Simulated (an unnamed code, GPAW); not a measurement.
**Polarisability and absorbance of two-dimensional Te2Rh (model structure)**

Wanted: the polarisability per area and the absorbance of a Te2Rh (model structure) sheet. The cell was made here by substitution or stacking, whether or not such a phase is known. The cell is first relaxed with the unnamed code.

Calculated with GPAW 26.7.0; DFT, RPBE, plane-wave PAW (GPAW data sets), scalar-relativistic, RPA, optical limit.

**1. Set-up**

The cell holds 3 atoms: 2 Te and 1 Rh. Cell: a = 3.892 Å, b = 3.892 Å, c = 29.288 Å, α = 90.0°, β = 90.0°, γ = 120.0°. All Co replaced by Rh in a single layer of CoTe2. Vacuum lies along c. The height across the vacuum is the one that the program set for its solve, not the one typed.

**2. Relaxation**

Spectra hang on bond lengths, so the cell is first brought to its minimum.

This step: DFT, RPBE, plane-wave PAW, default files, scalar-relativistic, relaxation (unnamed code).

File input.yaml:

```yaml
crystal:
  lattice:
    - [3.8919536277, -2.9e-09, 0.0]
    - [-1.9459768114, 3.3705307134, 0.0]
    - [0.0, 0.0, 18.64931813]
  atoms:
    - { symbol: Te, position: [0.0, 0.0, 0.57357424] }
    - { symbol: Te, position: [0.6666666667, 0.3333333333, 0.42642576] }
    - { symbol: Rh, position: [0.3333333333, 0.6666666667, 0.5] }
  periodic: [true, true, false]
kpoints:
  mp_grid: { grid: [7, 7, 1] }
scf:
  occupations: { method: fermi_dirac, width: 0.05 }
hamiltonian:
  xc: rpbe
output:
  forces: true
  stress: true
  write_density: true
  write_potential: true
  elf: true
  volumetric_format: npy
relax:
  f_tol: 0.02
  max_steps: 50
  cell: {}
```

Started as:

```console
> dft run input.yaml --threads 1 --pin off --max-ram 4096MiB --backend cpu --events-out ev --progress --plain --runs-dir out
```

Numbers of over 12 decimals in the logs are rounded to 6 here.

The log of the run:

```text
Warning: crystal.periodic: the lattice vector that does not repeat stood 0.000° off the slab's normal, 18.649 Å along it as the deck builds it. The run solves the slab on a vector along the normal, 29.288 Å long, with every atom where it was (on the deck's vector they left 15.91 Å outside them, and the widest stretch free of ions among them is 1.37 Å). A fractional position that the run reports is one of the run's ce [...]
crystal.periodic: the lattice vector that does not repeat stood 0.000° off the slab's normal, 18.649 Å along it as the deck builds it. The run solves the slab on a vector along the normal, 29.288 Å long, with every atom where it was (on the deck's vector they left 15.91 Å outside them, and the widest stretch free of ions among them is 1.37 Å). A fractional position that the run reports is one of the run's cell, which [...]
Engine: dft, aarch64-unknown-linux-gnu
Pseudopotentials: kind: paw
Pseudopotential: Te, paw, valence charge 16, recommended cutoff 420 eV (normal), Te.paw
Pseudopotential: Rh, paw, valence charge 17, recommended cutoff 420 eV (normal), Rh.paw
Functional definition: RPBE
  parameter kappa = 0.804
  parameter beta = 0.066725
  exchange = rpbe_x(kappa = kappa, mu = beta*pi^2/3)
  correlation = pbe_c(beta = beta)
Crystal: 3 atoms, lattice volume = 384.204 Å³
Basis set: ecut = 420 eV, 7585 PW (Γ), exchange–correlation on 54×54×400 points (8 copies of the dense FFT grid, shifted against one another)
Bands: 30, of which v1, the nominal top of the filled ones, is band 25 counted from 1 (24 counted from 0)
Symmetry: 12 space group operations
Space group: P-3m1 (ITA 164), of the structure as read, at distance tolerance 7.3e-5 Å
k-points: 8 of 49
Non-local potential: Te, projectors of the file, l = 0: 2, l = 1: 2, l = 2: 2, l = 3: 2
Non-local potential: Rh, projectors of the file, l = 0: 3, l = 1: 2, l = 2: 2, l = 3: 1
PAW form: soft (Blöchl's): semilocal exchange-correlation on the pseudo side does not see the compensation charge
PAW frozen core: Te, regenerated for the run's functional, and the local potential with it (the file was generated under x = pbe(κ = 0.804, μ = 0.219515), c = pbe(β = 0.066725))
PAW frozen core: Rh, regenerated for the run's functional, and the local potential with it (the file was generated under x = pbe(κ = 0.804, μ = 0.219515), c = pbe(β = 0.066725))
PAW one-centre angular grid: Te, 590 points (default); XC on 64 Gauss nodes
PAW one-centre angular grid: Rh, 590 points (default); XC on 64 Gauss nodes
Initial density: superposition of atomic densities (neutral atoms: chi_scale 0, normalization atom), corrected by the library's trained network
Initial wavefunctions: pseudopotential atomic-orbital guess
Functional: x = rpbe, c = pbe(β = 0.066725)
SCF iter   1: F=—  HF=-20388.912269 eV  |F-HF|=—  |Δ(HF+E_count)|=         —  Δρ=3.48e-3  dr2=6.13e-2  ethr=1.77e-3  ⟨swp⟩=15.4  Hψ=1744  notcnv=0
preconditioner: auto → LDOS  [metal: Δε(μ)=0.137 eV  Ē_g=8.030 eV  σ=0.050 eV  W_gap=0.45  n_scr=48 (ndim 8)  ℏωp=8.7 eV  f_vac=0.769  D(μ)=2.47/eV (n_scr^D=10)  β→1.0]
SCF iter   2: F=—  HF=-20388.908747 eV  |F-HF|=—  |Δ(HF+E_count)|=   3.52e-3  Δρ=3.20e-3  dr2=4.27e-2  ethr=1.25e-4  ⟨swp⟩=4.1  Hψ=643  notcnv=0  defer=8
SCF iter   3: F=—  HF=-20388.903119 eV  |F-HF|=—  |Δ(HF+E_count)|=   5.63e-3  Δρ=5.04e-4  dr2=1.12e-3  ethr=8.72e-5  ⟨swp⟩=3.6  Hψ=512  notcnv=0  defer=8
SCF iter   4: F=—  HF=-20388.903066 eV  |F-HF|=—  |Δ(HF+E_count)|=   5.31e-5  Δρ=9.55e-5  dr2=4.53e-5  ethr=2.28e-6  ⟨swp⟩=3.5  Hψ=472  notcnv=0  defer=8
SCF iter   5: F=—  HF=-20388.903034 eV  |F-HF|=—  |Δ(HF+E_count)|=   3.14e-5  Δρ=3.88e-5  dr2=1.69e-5  ethr=9.25e-8  ⟨swp⟩=2.9  Hψ=503  notcnv=0  defer=8
SCF iter   6: F=—  HF=-20388.903033 eV  |F-HF|=—  |Δ(HF+E_count)|=   1.50e-6  Δρ=1.10e-5  dr2=1.73e-6  ethr=3.44e-8  ⟨swp⟩=3.0  Hψ=450  notcnv=0  defer=8
SCF iter   7: F=-20388.903033 eV  HF=-20388.903033 eV  |F-HF|=1.31e-7  |Δ(HF+E_count)|=   4.27e-7  Δρ=4.66e-6  dr2=7.48e-8  ethr=2.04e-10  ⟨swp⟩=13.0  Hψ=2298  notcnv=0
SCF 1 converged in 7 iterations: F = -20388.903033 eV  dr2 = 7.48e-8
  greatest PAW one-centre occupation: 1.000 electrons in one spin orbital (limit 2), on the Rh atom at site 2 (counted from 0), in its partial waves of l = 0
relax step   1: F+E_penalty+E_count = -20388.90303343 eV  Δ(F+E_penalty+E_count) = +0.000e0 eV  max|allowed force component| = 6.284e-1 eV/Å  Δτ_max = 0.0000 Å  P = +2.966 N/m  Ω = 384.204 Å³  fix = [c, alpha, beta]  reactions: c +0.000 N/m  (7 SCF iters, dr2 threshold 1.00e-7 eV, accepted)
Crystal: 3 atoms, lattice volume = 393.733 Å³
Basis set: ecut = 420 eV, 7789 PW (Γ), exchange–correlation on 54×54×400 points (8 copies of the dense FFT grid, shifted against one another)
Initial density: handed on by an earlier stage of this run
Initial wavefunctions: those handed on with the density
iter 1 solved again at ethr=1.99e-4 eV; its pass at ethr=3.10e-3 eV (dr2=9.76e-2 eV) is discarded
SCF iter   1: F=—  HF=-20388.897957 eV  |F-HF|=—  |Δ(HF+E_count)|=         —  Δρ=4.57e-3  dr2=9.65e-2  ethr=1.99e-4  ⟨swp⟩=2.2  Hψ=1741  notcnv=0
preconditioner: auto → LDOS  [insulator: Δε(μ)=0.139 eV  Ē_g=7.474 eV  σ=0.050 eV  W_gap=0.52  n_scr=46 (ndim 8)  ℏωp=8.6 eV  f_vac=0.758  D(μ)=2.51/eV (n_scr^D=10)  ε∞_Penn≈2.3  β→1.0]
SCF iter   2: F=—  HF=-20388.891518 eV  |F-HF|=—  |Δ(HF+E_count)|=   6.44e-3  Δρ=2.11e-3  dr2=1.16e-2  ethr=1.97e-4  ⟨swp⟩=3.8  Hψ=396  notcnv=0
SCF iter   3: F=—  HF=-20388.893794 eV  |F-HF|=—  |Δ(HF+E_count)|=   2.28e-3  Δρ=1.04e-3  dr2=4.69e-3  ethr=2.36e-5  ⟨swp⟩=3.0  Hψ=608  notcnv=0
SCF iter   4: F=—  HF=-20388.893044 eV  |F-HF|=—  |Δ(HF+E_count)|=   7.50e-4  Δρ=3.51e-4  dr2=5.92e-4  ethr=9.57e-6  ⟨swp⟩=3.1  Hψ=482  notcnv=0
SCF iter   5: F=—  HF=-20388.893004 eV  |F-HF|=—  |Δ(HF+E_count)|=   3.97e-5  Δρ=6.01e-5  dr2=1.78e-5  ethr=1.21e-6  ⟨swp⟩=2.5  Hψ=437  notcnv=0
SCF iter   6: F=—  HF=-20388.892962 eV  |F-HF|=—  |Δ(HF+E_count)|=   4.24e-5  Δρ=1.87e-5  dr2=1.58e-6  ethr=3.62e-8  ⟨swp⟩=3.5  Hψ=527  notcnv=0
SCF iter   7: F=-20388.892965 eV  HF=-20388.892965 eV  |F-HF|=1.25e-7  |Δ(HF+E_count)|=   3.25e-6  Δρ=3.03e-6  dr2=2.62e-8  ethr=6.12e-10  ⟨swp⟩=14.6  Hψ=2089  notcnv=0
SCF 2 converged in 7 iterations: F = -20388.892965 eV  dr2 = 2.62e-8
relax step   2: F+E_penalty+E_count = -20388.89296528 eV  Δ(F+E_penalty+E_count) = +1.007e-2 eV  max|allowed force component| = 6.394e-1 eV/Å  Δτ_max = 0.1596 Å  P = -2.932 N/m  Ω = 393.733 Å³  energy of the carried Pulay correction = -5.638e-4 eV  fix = [c, alpha, beta]  (7 SCF iters, dr2 threshold 3.00e-7 eV, rejected (line search))
[...]
SCF iter   5: F=—  HF=-20388.962627 eV  |F-HF|=—  |Δ(HF+E_count)|=   3.15e-5  Δρ=3.08e-5  dr2=4.36e-6  ethr=1.09e-7  ⟨swp⟩=3.0  Hψ=494  notcnv=0  defer=1
SCF iter   6: F=—  HF=-20388.962586 eV  |F-HF|=—  |Δ(HF+E_count)|=   4.12e-5  Δρ=6.50e-6  dr2=2.45e-7  ethr=8.89e-9  ⟨swp⟩=3.4  Hψ=548  notcnv=0  defer=1
SCF iter   7: F=—  HF=-20388.962586 eV  |F-HF|=—  |Δ(HF+E_count)|=   3.41e-7  Δρ=1.28e-6  dr2=5.44e-9  ethr=4.99e-10  ⟨swp⟩=3.0  Hψ=512  notcnv=0  defer=1
SCF iter   8: F=—  HF=-20388.962586 eV  |F-HF|=—  |Δ(HF+E_count)|=   3.50e-8  Δρ=2.86e-7  dr2=4.63e-10  ethr=1.11e-11  ⟨swp⟩=3.9  Hψ=629  notcnv=0  defer=1
SCF iter   9: F=—  HF=-20388.962586 eV  |F-HF|=—  |Δ(HF+E_count)|=   4.01e-9  Δρ=8.33e-8  dr2=4.51e-11  ethr=1.00e-12  ⟨swp⟩=3.1  Hψ=477  notcnv=0  defer=1
SCF iter  10: F=-20388.962586 eV  HF=-20388.962586 eV  |F-HF|=2.87e-10  |Δ(HF+E_count)|=   1.32e-9  Δρ=2.82e-8  dr2=1.60e-12  ethr=1.00e-12  ⟨swp⟩=9.0  Hψ=1360  notcnv=0
SCF 3 converged in 10 iterations: F = -20388.962586 eV  dr2 = 1.60e-12
relax step   3: F+E_penalty+E_count = -20388.96258589 eV  Δ(F+E_penalty+E_count) = -5.955e-2 eV  max|allowed force component| = 4.003e-3 eV/Å  Δτ_max = 0.0782 Å  P = -0.413 N/m  Ω = 389.125 Å³  energy of the carried Pulay correction = -2.929e-4 eV  fix = [c, alpha, beta]  reactions: c -0.000 N/m  (10 SCF iters, accepted)
[...]
relax step   4: F+E_penalty+E_count = -20388.96626816 eV  Δ(F+E_penalty+E_count) = -3.682e-3 eV  max|allowed force component| = 4.342e-3 eV/Å  Δτ_max = 0.0174 Å  P = -0.425 N/m  Ω = 385.374 Å³  energy of the carried Pulay correction = -6.996e-5 eV  fix = [c, alpha, beta]  reactions: c -0.000 N/m  (5 SCF iters, dr2 threshold 2.63e-7 eV, accepted)
[...]
relax step   5: F+E_penalty+E_count = -20388.94963359 eV  Δ(F+E_penalty+E_count) = +1.663e-2 eV  max|allowed force component| = 2.492e-1 eV/Å  Δτ_max = 0.1277 Å  P = +0.233 N/m  Ω = 357.810 Å³  energy of the carried Pulay correction = +1.637e-3 eV  fix = [c, alpha, beta]  (6 SCF iters, dr2 threshold 2.79e-7 eV, rejected (line search))
[...]
relax step   6: F+E_penalty+E_count = -20388.97250849 eV  Δ(F+E_penalty+E_count) = -6.240e-3 eV  max|allowed force component| = 3.348e-2 eV/Å  Δτ_max = 0.0291 Å  P = -0.037 N/m  Ω = 376.881 Å³  energy of the carried Pulay correction = +4.429e-4 eV  fix = [c, alpha, beta]  reactions: c -0.000 N/m  (9 SCF iters, accepted)
[...]
relax step   7: F+E_penalty+E_count = -20388.97312476 eV  Δ(F+E_penalty+E_count) = -6.163e-4 eV  max|allowed force component| = 1.920e-2 eV/Å  Δτ_max = 0.0226 Å  P = +0.045 N/m  Ω = 372.204 Å³  energy of the carried Pulay correction = +7.302e-4 eV  fix = [c, alpha, beta]  reactions: c +0.000 N/m  (5 SCF iters, dr2 threshold 7.01e-8 eV, accepted)
Initial wavefunctions: pseudopotential atomic-orbital guess (no wavefunctions were taken with the density)
iter 1 solved again at ethr=1.66e-6 eV; its pass at ethr=3.10e-3 eV (dr2=8.13e-4 eV) is discarded
SCF iter   1: F=—  HF=-20388.972465 eV  |F-HF|=—  |Δ(HF+E_count)|=         —  Δρ=3.26e-5  dr2=7.09e-7  ethr=1.66e-6  ⟨swp⟩=5.6  Hψ=2546  notcnv=0
eigensolver tolerance schedule: the retry pair's looser diagonalisation over-reported the residual by 1144.42 of it (diagonalisation noise at 1.58 of the residual, at the tolerance the schedule requests for it); recorded, not acted on — ethr = c·dr2/N_el stays at c = 1.0e-1
preconditioner: auto → LDOS  [insulator: Δε(μ)=0.234 eV  Ē_g=7.828 eV  σ=0.050 eV  W_gap=0.73  n_scr=48 (ndim 8)  ℏωp=8.8 eV  f_vac=0.758  D(μ)=1.52/eV (n_scr^D=8)  ε∞_Penn≈2.3  β→1.0]
SCF iter   2: F=—  HF=-20388.972407 eV  |F-HF|=—  |Δ(HF+E_count)|=   5.81e-5  Δρ=1.25e-5  dr2=3.21e-7  ethr=1.45e-9  ⟨swp⟩=4.0  Hψ=663  notcnv=0
SCF iter   3: F=—  HF=-20388.972407 eV  |F-HF|=—  |Δ(HF+E_count)|=   1.81e-7  Δρ=2.74e-6  dr2=3.19e-8  ethr=6.55e-10  ⟨swp⟩=2.8  Hψ=486  notcnv=0
SCF iter   4: F=—  HF=-20388.972407 eV  |F-HF|=—  |Δ(HF+E_count)|=   5.69e-8  Δρ=8.00e-7  dr2=1.94e-9  ethr=6.50e-11  ⟨swp⟩=3.2  Hψ=453  notcnv=0
SCF iter   5: F=—  HF=-20388.972407 eV  |F-HF|=—  |Δ(HF+E_count)|=   1.07e-8  Δρ=1.43e-7  dr2=7.93e-11  ethr=3.97e-12  ⟨swp⟩=4.1  Hψ=542  notcnv=0
SCF iter   6: F=-20388.972407 eV  HF=-20388.972407 eV  |F-HF|=2.69e-10  |Δ(HF+E_count)|=  8.29e-10  Δρ=6.49e-8  dr2=1.73e-11  ethr=1.00e-12  ⟨swp⟩=15.5  Hψ=1760  notcnv=0
SCF 8 converged in 6 iterations: F = -20388.972407 eV  dr2 = 1.73e-11
relax step   8: F+E_penalty+E_count = -20388.97240726 eV  Δ(F+E_penalty+E_count) = +7.175e-4 eV  max|allowed force component| = 1.913e-2 eV/Å  Δτ_max = 0.0000 Å  P = +0.046 N/m  Ω = 372.204 Å³  fix = [c, alpha, beta]  reactions: c +0.000 N/m  stress off target by 4.59e-2 N/m on what of the cell is left free  SCF on the basis re-selected at this cell (its energy is not comparable with the rows above)  (6 SCF iters)
basis re-selected at this cell: Δ(F+E_penalty+E_count) = +7.175e-4 eV, ΔP = +0.000 N/m vs the last step (what re-selecting the basis moved, of the pressure what is left beyond the Pulay correction that the steps carried, after the strain that the cell walked since its last selection, with what the two solves' SCF thresholds leave and, on support functions, any second-order correction that the steps lacked; it is no m [...]
SCF converged after 6 iterations
Free energy (F): -20388.972407 eV
Harris-Foulkes:  -20388.972407 eV  (|F-HF|=2.69e-10)
Internal energy: -20388.958302 eV  (E = F + TS)
E sigma→0 (E₀):  -20388.965355 eV
Entropy (-TS):   -0.014105 eV (-4.702 meV/atom)
Fermi energy:    -4.881789 eV
--- Per-component energies (eV) ---
  E_band       = -1491.770055
  E_kinetic    = 934.221409
  E_local      = -103650.415345  (includes V_loc(G=0)·N_el)
  E_nonlocal   = -267.260416
  E_hartree    = 51504.214625
  E_xc         = -470.057786
  E_vxc        = -485.109972  (∫ρ·V_xc dr)
  E_paw        = -12938.166158  (= ΣΔE_a)
  E_vpaw       = -1031.635408  (= ΣTr[D̂ρ^β])
  E_aug_tail   = 0.000604  (compensation charges beyond the density's cutoff)
  E_ewald      = 44498.686845
  E_core_change = -0.182080  (= ΣΔE_core)
  E_smearing   = -0.014105  (= −TS)
  E_closure    = -0.000000  (closes the sum)
  Σ components = -20388.972407   (vs F -20388.972407, Δ=0.00e0)
--- Forces (eV/Å), atoms counted from 1 ---
  atom   1  Te    -0.00000000    -0.00000000    -0.01913171
  atom   2  Te     0.00000000     0.00000000     0.01913171
  atom   3  Rh     0.00000000     0.00000000     0.00000000
  max |Σ_I F_I| component: 1.16e-18 eV/Å
--- 2D stress c σ (N/m, compression-positive) ---
        0.045922       0.000000       0.000000
        0.000000       0.045922      -0.000000
        0.000000      -0.000000       0.000000
  P = ½ c Tr σ = 0.0459 N/m
--- Band table (eV; the first three rows and the last of 8) ---
  k-point 0: bands = [... 21 lower, -5.8693, -5.6471, -4.0805, -4.0805, -1.9644, -1.9644, -0.7635, -0.4746, ... 1 higher]
  k-point 1: bands = [... 21 lower, -6.1299, -5.3176, -4.6719, -4.2085, -3.1165, -2.2550, -0.4218, -0.2118, ... 1 higher]
  k-point 2: bands = [... 21 lower, -6.4574, -5.7518, -5.1895, -4.8245, -3.4101, -2.4549, 0.0017, 0.4665, ... 1 higher]
  k-point 7: bands = [... 21 lower, -7.0591, -6.2419, -5.7000, -5.3224, -3.7279, -3.0077, 0.5642, 1.2200, ... 1 higher]
  the weakly bound empty levels are not read free of the cell's end (no_gap_told)
--- Relaxed structure (7 steps of the walk, 5 accepted, 1 SCFs on fresh bases) ---
  F+E_penalty+E_count = -20388.97240726 eV   max|allowed force component| = 1.913e-2 eV/Å   (the final SCF, on the basis selected at the relaxed cell)
  cell:  # Å, volume = 372.2038 Å³
    - [3.830690, -2.8194174181810603e-9, 0]
    - [-1.915345, 3.317475, 0]
    - [0, 0, 29.288438]
  atoms:
    - { symbol: Te, position: [2.424617538212773e-18, -2.4246175402733793e-18, 0.370248] }
    - { symbol: Te, position: [0.666667, 0.333333, 0.266499] }
    - { symbol: Rh, position: [0.333333, 0.666667, 0.318373] }
```

It took 42 s on 1 thread of Arm Neoverse V2, shared host; peak memory 0.55 GiB.

With the open boundary the program solves in a cell lengthened to 29.3 Å along the normal; volumes below are of that cell.

The steps of the relaxation:

```csv
step,energy less that of the first step (eV),largest force component (eV/Å),volume (Å³)
1,0.0000,0.6284,384.20
2,0.0101,0.6394,393.73
3,-0.0596,0.0040,389.13
4,-0.0632,0.0043,385.37
5,-0.0466,0.2492,357.81
6,-0.0695,0.0335,376.88
7,-0.0701,0.0192,372.20
8*,-0.0694,0.0191,372.20
```

Relaxation steps marked * repeat the geometry before them on a plane-wave basis chosen anew for their cell, so energy and pressure can jump there. Relaxation steps 2, 5 were tried and not accepted.

The run keeps the 12 symmetry operations that it works with, so distortions that break them were not tested.

```csv
cell as run,before,after,change
a (Å),3.892,3.831,-1.6 %
b (Å),3.892,3.831,-1.6 %
```

The atoms that moved most (Å, along periodic axes as changes of fractional coordinates times the final cell, across vacuum about the mean position):

```csv
atom,dx,dy,dz,length
Te1,0.000,0.000,0.147,0.147
Te2,0.000,0.000,-0.147,0.147
```

The relaxed structure:

```xyz
3
Lattice="3.8307 0.0000 0.0000 -1.9153 3.3175 0.0000 0.0000 0.0000 29.2884" Properties=species:S:1:pos:R:3
Te    0.0000    0.0000   10.8440
Te    1.9153    1.1058    7.8053
Rh    0.0000    2.2116    9.3247
```

The relaxation ends with a largest force component of 0.019 eV/Å.

(Part 1 of 2 ends here.)

[Machine, clock and banner lines and Python warnings are left out of the logs.]

[Logs are printed without paths, hosts, clocks, repeated set-up lines and the standing remarks that a program may print on its own settings, such as how far it seeks lower states.]

[Hosts, paths, dates, database ids (printed as entryN), source tags and the programs' standing remarks are cut or masked in the printed files.]
